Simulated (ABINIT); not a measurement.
**A GW run on NaCoO2 (R-3m) in ABINIT, with inputs changed**

What do changed inputs do to GW on NaCoO2 (R-3m)?

Program: ABINIT 10.8.3. Level of theory: PBEsol and many-body steps on it, plane waves. Results are calculated unless marked as measured.

## 1. Set-up

It takes space group R-3m (No. 166, trigonal). Conventional cell: a = 2.881 Å, b = 2.881 Å, c = 15.440 Å, α = 90.00°, β = 90.00°, γ = 120.00°. Nearest to Na lie 6 O at 2.30 Å. Nearest to Co lie 6 O at 1.93 Å. O has 3 Co at 1.93 Å and 3 Na at 2.30 Å nearest. Farther neighbours and most contacts between anions are not listed.

The cell and positions are those that the Materials Project relaxed with its own functionals (PBE, PBE+U or r2SCAN), kept fixed.

## 2. Screening, 4×4×4 mesh, 43 bands, screening to 114.3 eV

This step: ABINIT 10.8.3; RPA screening on PBEsol, plane waves, norm-conserving pseudopotentials.

The RPA dielectric matrix is built and inverted for each q.

The input, run.abi:

```
acell 3*1.0 Angstrom
rprim 
  1.440684582185 0.831779631315 5.146655142004
  -1.440684582185 0.831779631315 5.146655142004
  0.000000000000 -1.663559262711 5.146655141991
ntypat 3
znucl 11 27 8
natom 4
typat 1 2 3 3
xred 
  0.000000000000 0.000000000000 0.000000000000
  0.500000000000 0.500000000000 0.500000000000
  0.230592940000 0.230592940000 0.230592940000
  0.769407060000 0.769407060000 0.769407060000
pp_dirpath "pseudos"
pseudos "Na.upf, Co.upf, O.upf"
ecut 42
ngkpt 4 4 4
nshiftk 1
shiftk 0 0 0
kptopt 1
chksymbreak 0
istwfk *1
occopt 1
irdwfk 1
optdriver 3
nband 43
ecuteps 4.2
inclvkb 2
awtr 1
symchi 1
indata_prefix "in"
outdata_prefix "out"
tmpdata_prefix "tmp"
```

The run is started by

```bash
$ OMP_NUM_THREADS=1 mpirun -n 4 abinit run.abi > log
```

The program printed:

```text
.Version 10.8.3 of ABINIT. v10.8.2 released Aug 2026.

 Symmetries : space group R-3 m (#166); Bravais hR (rhombohedral)
[... echo of the input left out ...]
== DATASET  1 ==================================================================
-   mpi_nproc: 4, omp_nthreads: 1 (-1 if OMP is not activated)

--- !DatasetInfo
iteration_state: {dtset: 1, }
dimensions: {natom: 4, nkpt: 13, mband: 43, nsppol: 1, nspinor: 1, nspden: 1, mpw: 3268, }
cutoff_energies: {ecut:  42.0, pawecutdg:  -1.0, }
electrons: {nelect:   3.80000000E+01, charge:   0.00000000E+00, occopt:   1.00000000E+00, tsmear:   1.00000000E-02, }

 SCREENING: Calculation of the susceptibility and dielectric matrices

 Based on a program developped by R.W. Godby, V. Olevano, G. Onida, and L. Reining.
 Incorporated in ABINIT by V. Olevano, G.-M. Rignanese, and M. Torrent.
.Using double precision arithmetic ; gwpc =  8

[... cell and pseudopotentials left out ...]
--------------------------------------------------------------------------------

 ==== K-mesh for the wavefunctions ====
 Number of points in the irreducible wedge :    13
[... list of points left out ...]
 Together with 12 symmetry operations and time-reversal symmetry
 yields    64 points in the full Brillouin Zone.

 ==== Q-mesh for the screening function ====
 Number of points in the irreducible wedge :    13
[... list of points left out ...]
 Together with 12 symmetry operations and time-reversal symmetry
 yields    64 points in the full Brillouin Zone.

 setmesh: FFT mesh size selected  =    40x   40x   40
          total number of points  =        64000

 vcoul_init : cutoff-mode = AUXILIARY_FUNCTION
 q-points for optical limit:   1
     1)      0.000010    0.000020    0.000030

- screening: taking advantage of time-reversal symmetry
- Maximum band index for partially occupied states nbvw = 19
- Remaining bands to be divided among processors   nbcw = 24
- Number of bands treated by each node ~6

 Number of electrons calculated from density =   38.0000; Expected =   38.0000
 average of density, n =  0.152172
 r_s =    1.1620
 omega_plasma =   37.6290 [eV]

 calculating chi0 at frequencies [eV] :
  1    0.000000E+00    0.000000E+00
  2    0.000000E+00    3.762897E+01

--------------------------------------------------------------------------------
  q-point number  1        q = ( 0.000000, 0.000000, 0.000000) [r.l.u.]
--------------------------------------------------------------------------------
[... chi0 elements left out ...]
 For q-point:  0.000010 0.000020 0.000030
  dielectric constant =  10.2431
  dielectric constant without local fields =  11.1464

  Average fulfillment of the sum rule on Im[epsilon] for q-point    1 :     25.55  [%]
[... wings left out ...]
  q-point number  2        q = ( 0.250000, 0.000000, 0.000000) [r.l.u.]
--------------------------------------------------------------------------------
[... chi0 elements left out ...]
  Average fulfillment of the sum rule on Im[epsilon] for q-point    2 :     34.35  [%]

 [... 11 further q-points ...]
```

It took 26 s on 4 MPI ranks of AMD EPYC 9R45, shared host; peak memory 1.8 GiB; 1.7 min of CPU time.

Numbers from this step:

```yaml
eps_infinity_with_local_fields_on_this_mesh_along_the_program_s_q_direction: 10.24
the_same_without_local_fields: 11.15
plasma_frequency: 37.63 eV
plane_waves_in_the_screening_matrix: 111
```

Local fields lower ε∞ by 8 %.

## 3. Base

The self-energy is evaluated for the states that the input lists, and the levels follow from it, in one-shot runs by the linearised quasiparticle equation.

This step: G0W0 on PBEsol, plane waves, norm-conserving pseudopotentials.

Changes to run.abi since step 2:

```diff
@@ -25,8 +25,17 @@
 irdwfk 1
-optdriver 3
+optdriver 4
 nband 43
+gwcalctyp 0
+ecutsigx 42
+symsigma 1
+nkptgw 2
+kptgw 
+  0.5000000000 0.2500000000 0.2500000000
+  0.0000000000 0.0000000000 0.0000000000
+bdgw 
+  18 21
+  17 21
 ecuteps 4.2
-inclvkb 2
-awtr 1
-symchi 1
+irdscr 1
+ppmodel 1
 indata_prefix "in"
```

The program printed:

```text
.Version 10.8.3 of ABINIT. v10.8.2 released Aug 2026.

 Symmetries : space group R-3 m (#166); Bravais hR (rhombohedral)
[... echo of the input left out ...]
== DATASET  1 ==================================================================
-   mpi_nproc: 4, omp_nthreads: 1 (-1 if OMP is not activated)

--- !DatasetInfo
iteration_state: {dtset: 1, }
dimensions: {natom: 4, nkpt: 13, mband: 43, nsppol: 1, nspinor: 1, nspden: 1, mpw: 3268, }
cutoff_energies: {ecut:  42.0, pawecutdg:  -1.0, }
electrons: {nelect:   3.80000000E+01, charge:   0.00000000E+00, occopt:   1.00000000E+00, tsmear:   1.00000000E-02, }

 SIGMA: Calculation of the GW corrections

 Based on a program developped by R.W. Godby, V. Olevano, G. Onida, and L. Reining.
 Incorporated in ABINIT by V. Olevano, G.-M. Rignanese, and M. Torrent.
.Using double precision arithmetic ; gwpc =  8

[... cell and pseudopotentials left out ...]
--------------------------------------------------------------------------------

 ==== K-mesh for the wavefunctions ====
 Number of points in the irreducible wedge :    13
[... list of points left out ...]
 Together with 12 symmetry operations and time-reversal symmetry
 yields    64 points in the full Brillouin Zone.

 ==== Q-mesh for screening function ====
 Number of points in the irreducible wedge :    13
[... list of points left out ...]
 Together with 12 symmetry operations and time-reversal symmetry
 yields    64 points in the full Brillouin Zone.

 vcoul_init : cutoff-mode = AUXILIARY_FUNCTION
 q-points for optical limit:   1
     1)      0.000010    0.000020    0.000030
 setmesh: FFT mesh size selected  =    60x   60x   60
          total number of points  =       216000

 Number of electrons calculated from density =   38.0000; Expected =   38.0000
 average of density, n =  0.152172
 r_s =    1.1620
 omega_plasma =   37.6290 [eV]

 === KS Band Gaps ===
  >>>> For spin  1
   Minimum direct gap =   0.7864 [eV], located at k-point      :   0.5000  0.2500  0.2500
   Fundamental gap    =   0.7864 [eV], Top of valence bands at :   0.5000  0.2500  0.2500
                                       Bottom of conduction at :   0.5000  0.2500  0.2500
 SIGMA fundamental parameters:
 PLASMON POLE MODEL  1
 number of plane-waves for SigmaX                 3179
 number of plane-waves for SigmaC and W            111
 number of plane-waves for wavefunctions          3179
 number of bands                                    43
 number of independent spin polarizations            1
 number of spinorial components                      1
 number of k-points in IBZ                          13
 number of q-points in IBZ                          13
 number of symmetry operations                      12
 number of k-points in BZ                           64
 number of q-points in BZ                           64
 number of frequencies for dSigma/dE                 9
 frequency step for dSigma/dE [eV]                0.25
 number of omega for Sigma on real axis              0
 max omega for Sigma on real axis  [eV]           0.00
 zcut for avoiding poles [eV]                     0.10

 EPSILON^-1 parameters (SCR file):
 dimension of the eps^-1 matrix on file            111
 dimension of the eps^-1 matrix used               111
 number of plane-waves for wavefunctions          3179
 number of bands                                    43
 number of q-points in IBZ                          13
 number of frequencies                               2
 number of real frequencies                          1
 number of imag frequencies                          1

 matrix elements of self-energy operator (all in [eV])

 Perturbative Calculation

--- !SelfEnergy_ee
iteration_state: {dtset: 1, }
kpoint     : [   0.500,    0.250,    0.250, ]
spin       : 1
KS_gap     :    0.786
QP_gap     :    1.722
Delta_QP_KS:    0.935
data: !SigmaeeData |
     Band     E0 <VxcDFT>   SigX SigC(E0)      Z dSigC/dE  Sig(E)    E-E0       E
       18   6.300 -28.470 -36.162   8.438   0.703  -0.422 -27.945   0.525   6.825
       19   6.741 -28.432 -35.734   8.082   0.709  -0.409 -27.878   0.554   7.295
       20   7.528 -26.524 -20.410  -4.074   0.730  -0.370 -25.035   1.489   9.017
       21   8.401 -27.248 -20.860  -4.177   0.722  -0.385 -25.652   1.596   9.997

--- !SelfEnergy_ee
iteration_state: {dtset: 1, }
kpoint     : [   0.000,    0.000,    0.000, ]
spin       : 1
KS_gap     :    2.045
QP_gap     :    3.108
Delta_QP_KS:    1.063
data: !SigmaeeData |
     Band     E0 <VxcDFT>   SigX SigC(E0)      Z dSigC/dE  Sig(E)    E-E0       E
       17   5.588 -28.629 -36.042   8.265   0.699  -0.432 -28.033   0.596   6.183
       18   5.588 -28.629 -36.042   8.265   0.699  -0.432 -28.033   0.596   6.183
       19   6.561 -27.831 -35.332   8.219   0.711  -0.406 -27.321   0.511   7.072
       20   8.605 -27.282 -21.540  -3.568   0.724  -0.381 -25.708   1.574  10.179
       21   8.605 -27.282 -21.540  -3.568   0.724  -0.381 -25.708   1.574  10.179

== END DATASET(S) ==============================================================
================================================================================

 -outvars: echo values of variables after computation  --------
           etotal      0.0000000000E+00
            nband          43
             nkpt          13
          spgroup         166
 [... the other variables as echoed above ...]

 Calculation completed.
```

Elapsed: 5.5 s, on 4 MPI ranks; peak memory 1.6 GiB.

Numbers from this step:

| Quantity | Value |
| --- | --- |
| G0W0 gap on the points computed | 1.722 eV |
| starting gap on the mesh | 0.7864 eV |
| k of the valence top | 0.5, 0.25, 0.25 |
| k of the conduction bottom | 0.5, 0.25, 0.25 |
| Z at the valence top | 0.709 |
| Z at the conduction bottom | 0.73 |
| least direct G0W0 gap on the computed points | 1.722 eV |

The gap on the mesh goes from 0.79 eV to 1.72 eV, a correction of +0.94 eV.

## 4. Scissors in G

Changes to run.abi since step 3:

```diff
@@ -40,2 +40,3 @@
 ppmodel 1
+mbpt_sciss 0.5 eV
 indata_prefix "in"
```

The program printed:

```text
.Version 10.8.3 of ABINIT. v10.8.2 released Aug 2026.

 Symmetries : space group R-3 m (#166); Bravais hR (rhombohedral)
[... echo of the input left out ...]
== DATASET  1 ==================================================================
-   mpi_nproc: 4, omp_nthreads: 1 (-1 if OMP is not activated)

--- !DatasetInfo
iteration_state: {dtset: 1, }
dimensions: {natom: 4, nkpt: 13, mband: 43, nsppol: 1, nspinor: 1, nspden: 1, mpw: 3268, }
cutoff_energies: {ecut:  42.0, pawecutdg:  -1.0, }
electrons: {nelect:   3.80000000E+01, charge:   0.00000000E+00, occopt:   1.00000000E+00, tsmear:   1.00000000E-02, }

 SIGMA: Calculation of the GW corrections

 Based on a program developped by R.W. Godby, V. Olevano, G. Onida, and L. Reining.
 Incorporated in ABINIT by V. Olevano, G.-M. Rignanese, and M. Torrent.
.Using double precision arithmetic ; gwpc =  8

[... cell and pseudopotentials left out ...]
--------------------------------------------------------------------------------

 ==== K-mesh for the wavefunctions ====
 Number of points in the irreducible wedge :    13
[... list of points left out ...]
 Together with 12 symmetry operations and time-reversal symmetry
 yields    64 points in the full Brillouin Zone.

 ==== Q-mesh for screening function ====
 Number of points in the irreducible wedge :    13
[... list of points left out ...]
 Together with 12 symmetry operations and time-reversal symmetry
 yields    64 points in the full Brillouin Zone.

 vcoul_init : cutoff-mode = AUXILIARY_FUNCTION
 q-points for optical limit:   1
     1)      0.000010    0.000020    0.000030
 setmesh: FFT mesh size selected  =    60x   60x   60
          total number of points  =       216000

 Number of electrons calculated from density =   38.0000; Expected =   38.0000
[...]
max omega for Sigma on real axis  [eV]           0.00
 zcut for avoiding poles [eV]                     0.10
 scissor energy [eV]                              0.50

 EPSILON^-1 parameters (SCR file):
 dimension of the eps^-1 matrix on file            111
 dimension of the eps^-1 matrix used               111
 number of plane-waves for wavefunctions          3179
 number of bands                                    43
 number of q-points in IBZ                          13
 number of frequencies                               2
 number of real frequencies                          1
 number of imag frequencies                          1

 matrix elements of self-energy operator (all in [eV])

 Perturbative Calculation

--- !SelfEnergy_ee
iteration_state: {dtset: 1, }
kpoint     : [   0.500,    0.250,    0.250, ]
spin       : 1
KS_gap     :    0.786
QP_gap     :    1.815
Delta_QP_KS:    1.028
data: !SigmaeeData |
     Band     E0 <VxcDFT>   SigX SigC(E0)      Z dSigC/dE  Sig(E)    E-E0       E
       18   6.300 -28.470 -36.162   8.452   0.704  -0.421 -27.935   0.535   6.836
       19   6.741 -28.432 -35.734   8.099   0.710  -0.408 -27.866   0.566   7.307
       20   7.528 -26.524 -20.410  -4.118   0.732  -0.367 -24.930   1.594   9.122
[...]
--- !SelfEnergy_ee
iteration_state: {dtset: 1, }
kpoint     : [   0.000,    0.000,    0.000, ]
spin       : 1
KS_gap     :    2.045
QP_gap     :    3.202
Delta_QP_KS:    1.158
data: !SigmaeeData |
     Band     E0 <VxcDFT>   SigX SigC(E0)      Z dSigC/dE  Sig(E)    E-E0       E
[...]
20   8.605 -27.282 -21.540  -3.618   0.726  -0.377 -25.603   1.679  10.284
       21   8.605 -27.282 -21.540  -3.618   0.726  -0.377 -25.603   1.679  10.284

== END DATASET(S) ==============================================================
================================================================================

 -outvars: echo values of variables after computation  --------
           etotal      0.0000000000E+00
            nband          43
             nkpt          13
          spgroup         166
 [... the other variables as echoed above ...]

 Calculation completed.
```

The job ended after 5.5 s (4 MPI ranks; peak memory 1.6 GiB; 21 s of CPU time).

This step gave:

```
G0W0 gap on the points computed              : 1.815 eV
starting gap on the mesh                     : 0.7864 eV
k of the valence top                         : 0.5, 0.25, 0.25
k of the conduction bottom                   : 0.5, 0.25, 0.25
Z at the valence top                         : 0.71
Z at the conduction bottom                   : 0.732
least direct G0W0 gap on the computed points : 1.815 eV
```

## 5. Side by side

Times are wall times on 4 MPI ranks of AMD EPYC 9R45, shared host, good to a factor of about two. A run's time includes the screening step that it read.

```tsv
run	mesh	bands	screening cutoff (eV)	DFT gap (eV)	gap on the mesh (eV)	direct (eV)	ε∞ used	time
base	4×4×4	43	114.3	0.786	1.722	1.722	10.24	32 s
scissors in G	4×4×4	43	114.3	0.786	1.815	1.815	10.24	32 s
```

## 6. Outcome

```
base          : 1.722 eV
scissors in G : 1.815 eV
known limits  : not at the basis limit; no spin polarisation; d states lean on the start; coarse k mesh
```

Scissors in G: +0.093 eV against base (keys changed: mbpt_sciss). Bands and cutoff are finite, so the gap is not at the basis limit. The miss can reach some tenths of an eV and take either sign; the mesh is an error of its own. In the G0W0 runs levels were corrected at 2 k points alone, so a gap called «on the mesh» is the least over those, and an edge elsewhere would be missed. The 4×4×4 mesh is coarse for this cell, which bears on the long-range parts of exchange and screening. The runs have no spin polarisation. For a closed low-spin shell that is the natural state; where a d or f shell is open it is a constraint, and the gap is then not the crystal's own. With d states at the gap, one-shot GW leans hard on its start.

[Paths, hosts, dates, memory and timing lines, banners, echoed tables and standing remarks are left out of the program output.]

[Logs are printed without paths, hosts, clocks, repeated set-up lines and the standing remarks that a program may print on its own settings, such as how far it seeks lower states.]

[Runs of the session that timed out or met a known fault of the program may be left out.]

[Hosts, paths, dates, database ids (printed as entryN), source tags and the programs' standing remarks are cut or masked in the printed files.]

[G0W0 gaps are taken among the corrected bands and points alone; a level outside them can change the order at an edge.]

[Where the unnamed code stands beside ABINIT at settings called matched, ABINIT's density can come from a denser mesh and the files from another edition; pairs whose starting gaps differed by over 0.03 eV were left out, so agreement reads better than it is.]
